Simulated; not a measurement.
# GaN (F-43m): V_N, q = −1, part 2 of 2

Wanted: the geometry of V_N at charge −1 in GaN (F-43m), and the states that it brings. We take a cell of 54 host atoms with 1 N taken out.

Plane-wave PAW DFT, r2SCAN and HSE06; relaxation and single points of a defect supercell at fixed charge in a uniform background.

So far: The starting structure; Relaxation, r2SCAN.

### 3. Single point

Level of this step: plane-wave PAW DFT, r2SCAN; single point of a supercell at fixed charge in a uniform background; PAW set soft_1.

This run also reports how far each state near the gap is spread.

The input, qm1.semi/input.yaml:

```yaml
crystal:
  checkpoint: "../qm1.relax.run"
  host: checkpoint
total_charge: -1
basis:
  ecutwfc: 500
  xc_grid: 2
hamiltonian:
  xc: r2scan
  pseudopotentials: { kind: paw, paw: { folder: soft_1 } }
kpoints:
  mp_grid: { grid: [2, 2, 2], shift: [0.5, 0.5, 0.5] }
scf:
  occupations: { method: fixed }
  max_iter: 100
output:
  forces: true
  charged_corrections:
    epsilon: 6.0
    static_epsilon: 10.56
    defect_position: [0.416667, 0.416667, 0.416667]
  eigenvalues: true
  eigenstates: { localisation: true }
checkpoint:
  read: "../qm1.relax.run"
  write: "../qm1.semi.run"
  compress: false
  write_wavefunctions: false
  write_every: 100000
```

The run is started by

```bash
> dft run input.yaml --threads 32 --pin off --max-ram 84787MiB --backend cuda --events-out ev --progress --plain --runs-dir out --max-vram 78GiB
```

Numbers of over 12 decimals in the logs are rounded to 6 here.

Log:

```text
[...]
crystal.checkpoint: the structure is that of <dir>, a `relax` run, at its step 16: its result, under r2scan at a charge of -1 e; 53 atoms read, 0 with a starting moment; crystal.structure_sha256 for this input is
[...]
device memory: the entry about to start is reckoned to put 10.8 GiB on a device that reports 167.3 GiB free (of which the cap on the GPU budget leaves the run 78.0 GiB)
GPU FFT provider: cuFFT
GPU libraries: cuBLAS 13.8.1, cuFFT 12.4.0, cuSOLVER 12.3.2
GPU matrix products: emulated (plane waves: as basis.precision tells), large ones in fixed point in workspaces of 1.00 GiB
Crystal: 53 atoms, lattice volume = 614.353 Å³
Basis set: ecut = 500 eV, 15593 PW (Γ), exchange–correlation on 144×144×144 points (8 copies of the dense FFT grid, shifted against one another)
Bands: 294, of which v1, the nominal top of the filled ones, is band 241 counted from 1 (240 counted from 0)
Symmetry: 1 space group operations
[...]
k-points: 4 of 8 (time reversal used)
[...]
Stability of the state it starts from, as read at its close in the unpolarized treatment: not read negative (Ritz values of 1 − χ₀K, real part plus size of imaginary part, from 1.0 to 1.6, by its mixing steps under no symmetry)
[...]
GPU buffer pool allocated for 373248 grid points (all kernels)
GPU transforms: local potential and band sums: pruned to the plane-wave sphere, on 72×72×72
[...]
SCF iter   1: F=—  HF=-112361.350193 eV  |Δ(HF+E_count)|=         —  Δρ=1.04e-6  dr2=5.75e-9  dr2_τ=4.40e-10  Hψ=2900
[...]
SCF iter   2: F=-112361.350193 eV  HF=-112361.350193 eV  |Δ(HF+E_count)|=   3.13e-9  Δρ=6.95e-7  dr2=2.73e-9  dr2_τ=4.15e-11  Hψ=2211
SCF 1 converged in 2 iterations: F = -112361.350193 eV  dr2 = 2.73e-9
[...]
SCF converged after 2 iterations
Free energy (F): -112361.350193 eV
[...]
Internal energy: -112361.350193 eV  (E = F + TS)
E sigma→0 (E₀):  -112361.350193 eV
Fermi energy:    11.526581 eV
[...]
--- Forces (eV/Å), atoms counted from 1 ---
  atom   1  Ga    -0.00097618     0.00075023     0.00127826
  atom   2  N      0.00326079     0.00034337    -0.00214007
  [... 4 atoms left out ...]
  [... 47 more lines of this table ...]
  max |Σ_I F_I| component: 1.36e-3 eV/Å
--- Charged-cell corrections in eV (Makov–Payne, q = -1.000 e, ε = 6.000 of the electrons, 10.560 with the ions) ---
[...]
E_corr1          = +0.407697  (monopole, q²α_M/2εL)
  F Makov-Payne    = n/a  (the rows are of the electrons' constant alone; dft place-levels tells what screens the charge)
[...]
--- Band table (eV) ---
[...]
```

The job ended after 2 s (1 × NVIDIA GB200 with 32 threads of Arm Neoverse V2, shared host; peak memory 1.7 GiB; 14 s of CPU time).

From eigenstates.tsv, first k-point; energies on the run's zero. The participation number counts the atoms that a state is spread over, of 53; bands count from 0.

```csv
spin,band,energy (eV),occupation,participation,largest share on,share
both,235,8.725,2.00,35.8,N22,0.05
both,236,8.734,2.00,30.3,N53,0.07
both,237,8.777,2.00,29.2,N22,0.06
both,238,9.136,2.00,31.0,N33,0.05
both,239,9.148,2.00,31.7,N6,0.05
both,240,11.527,2.00,12.8,Ga27,0.16
both,241,12.330,0.00,46.2,Ga32,0.06
both,242,12.997,0.00,17.7,Ga32,0.14
both,243,13.243,0.00,11.8,Ga28,0.17
both,244,13.570,0.00,36.0,Ga44,0.07
both,245,14.021,0.00,47.9,Ga52,0.04
```

Under r2SCAN at the first k-point of a 2×2×2 shifted mesh, the highest filled state is spread over 13 of 53 atoms, and the lowest empty one, 0.80 eV above it, is spread over 46 of 53 atoms.

### 4. Single point on the relaxed structure, HSE06

Exact exchange opens the gap and lessens the self-interaction that spreads bound carriers; this run is a single point, since a relaxation would cost many times more. This run also reports how far each state near the gap is spread.

qm1.hybm/input.yaml, as its differences from qm1.semi/input.yaml of step 3:

```diff
@@ -5,6 +5,6 @@
 basis:
-  ecutwfc: 500
+  ecutwfc: 420
   xc_grid: 2
 hamiltonian:
-  xc: r2scan
+  xc: hse06
   pseudopotentials: { kind: paw, paw: { folder: soft_1 } }
@@ -24,4 +24,3 @@
 checkpoint:
-  read: "../qm1.relax.run"
-  write: "../qm1.semi.run"
+  write: "../qm1.hybm.run"
   compress: false
```

Log:

```text
[...]
davidson cushion auto → on  (no smearing: the cushion is to keep the highest requested band from converging to the state above it; pin scf.eigensolver.cushion to override)
[...]
Crystal: 53 atoms, lattice volume = 614.353 Å³
Basis set: ecut = 420 eV, 12039 PW (Γ), exchange–correlation on 128×128×128 points (8 copies of the dense FFT grid, shifted against one another)
Bands: 294, of which v1, the nominal top of the filled ones, is band 241 counted from 1 (240 counted from 0)
Symmetry: 1 space group operations
[...]
k-points: 4 of 8 (time reversal used)
[...]
SCF iter   1: F=—  HF=-112149.070413 eV  |Δ(HF+E_count)|=         —  Δρ=1.03e-1  dr2=6.20e1  Hψ=3484
[...]
SCF iter   2: F=—  HF=-112137.498300 eV  |Δ(HF+E_count)|=    1.16e1  Δρ=6.10e-2  dr2=1.52e1  Hψ=3237
[...]
the search or the solves at the SCF's close seem to have found levels that the self-consistency loop had missed (the run counts 1). By its estimate they hold under 1e-12 electrons; where the run keeps them, the occupations were computed again with them
hybrid SCF converged: 3 outer / 16 inner (+9 warm-up), last move |dexx| = 2.05e-8 eV, tail = 1.13e-8 eV
Stability not checked: this state was not tested for a lower state beside it, because the functional holds exact exchange (a hybrid, or Hartree-Fock), whose exchange loop this test does not read (fock_operator; see scf.lower_state_search)
Free energy (F): -112146.794084 eV
[...]
Internal energy: -112146.794084 eV  (E = F + TS)
E sigma→0 (E₀):  -112146.794084 eV
Fermi energy:    11.335380 eV
[...]
--- Forces (eV/Å), atoms counted from 1 ---
  atom   1  Ga    -0.00048643     0.00768092     0.00181131
  atom   2  N      0.00684177    -0.01120696     0.00134121
  [... 4 atoms left out ...]
  [... 47 more lines of this table ...]
  max |Σ_I F_I| component: 6.42e-6 eV/Å
[...]
E_corr1          = +0.407697  (monopole, q²α_M/2εL)
[...]
--- Band table (eV) ---
[...]
```

Elapsed: 17 s, on 1 × NVIDIA GB200 with 32 threads; peak memory 3.3 GiB; 91 s of CPU time.

Under HSE06 at a 2×2×2 shifted mesh the largest force component on this structure is 0.13 eV/Å, so it isn't at rest in these settings.

Under HSE06 at the first k-point of a 2×2×2 shifted mesh, the highest filled state is spread over 12 of 53 atoms, and the lowest empty one, 1.22 eV above it, is spread over 47 of 53 atoms.

From the caveats of place-levels on the HSE06 run of this state at a 2×2×2 shifted mesh, each cut to its opening words:

- charge −1: how wide its charge is, is not read beside other atoms or cores, and a band state would take no correction

### 5. Summary of results

```
charge                                                                 : −1
total moment                                                           : none, the run has no spin polarisation
energy gained in the first finished relaxation of this state as set up : 1.79 eV, from the randomly displaced start
largest displacement from the ideal sites (r2SCAN)                     : 0.28 Å
atoms nearest to the centre (r2SCAN)                                   : Ga 1.82, Ga 1.82, Ga 1.82, Ga 1.82, N 3.07, N 3.07, N 3.08, N 3.08 Å
highest filled state at the first k-point (r2SCAN, 2×2×2 shifted mesh) : spread over 13 of 53 atoms
lowest empty state at the first k-point (r2SCAN, 2×2×2 shifted mesh)   : 0.80 eV above it, spread over 46 of 53 atoms
highest filled state at the first k-point (HSE06, 2×2×2 shifted mesh)  : spread over 12 of 53 atoms
lowest empty state at the first k-point (HSE06, 2×2×2 shifted mesh)    : 1.22 eV above it, spread over 47 of 53 atoms
```

What this shows: At charge −1 the cell relaxes by 1.79 eV from its start (a figure that depends in part on that start) in its first finished relaxation; after the last one (r2SCAN) atoms stand up to 0.28 Å from the ideal sites; at the first k-point (r2SCAN, 2×2×2 shifted mesh) the highest filled state is spread over 13 of 53 atoms and the lowest empty one lies 0.80 eV above it. place-levels (HSE06) holds charge −1 at 0 μB, and puts (0/−1) at 3.27 eV above the valence top, with a gap of 3.00 eV. The energy fell by 1.789 eV from the randomly displaced start; against the sites as typed, Ga44 ends farthest off, by 0.28 Å, once the mean shift is taken out. Under r2SCAN at a 2×2×2 shifted mesh, the place-levels run that reads this state adds a band-filling term of -0.05 eV, which it does where it finds carriers beyond a band edge of the host. Limits (r2SCAN results): r2SCAN makes the gap too small and tends to spread out bound carriers.

[Logs are printed without paths, hosts, clocks, repeated set-up lines and the standing remarks that a program may print on its own settings, such as how far it seeks lower states.]

[Hosts, paths, dates, database ids (printed as entryN), source tags and the programs' standing remarks are cut or masked in the printed files.]

[A defect's name tells the site on which it was built; relaxed atoms can leave that site.]

[For some hosts the program warned that the k-mesh of the response run may be too coarse for force constants and the static dielectric constant; such warnings are not shown here.]
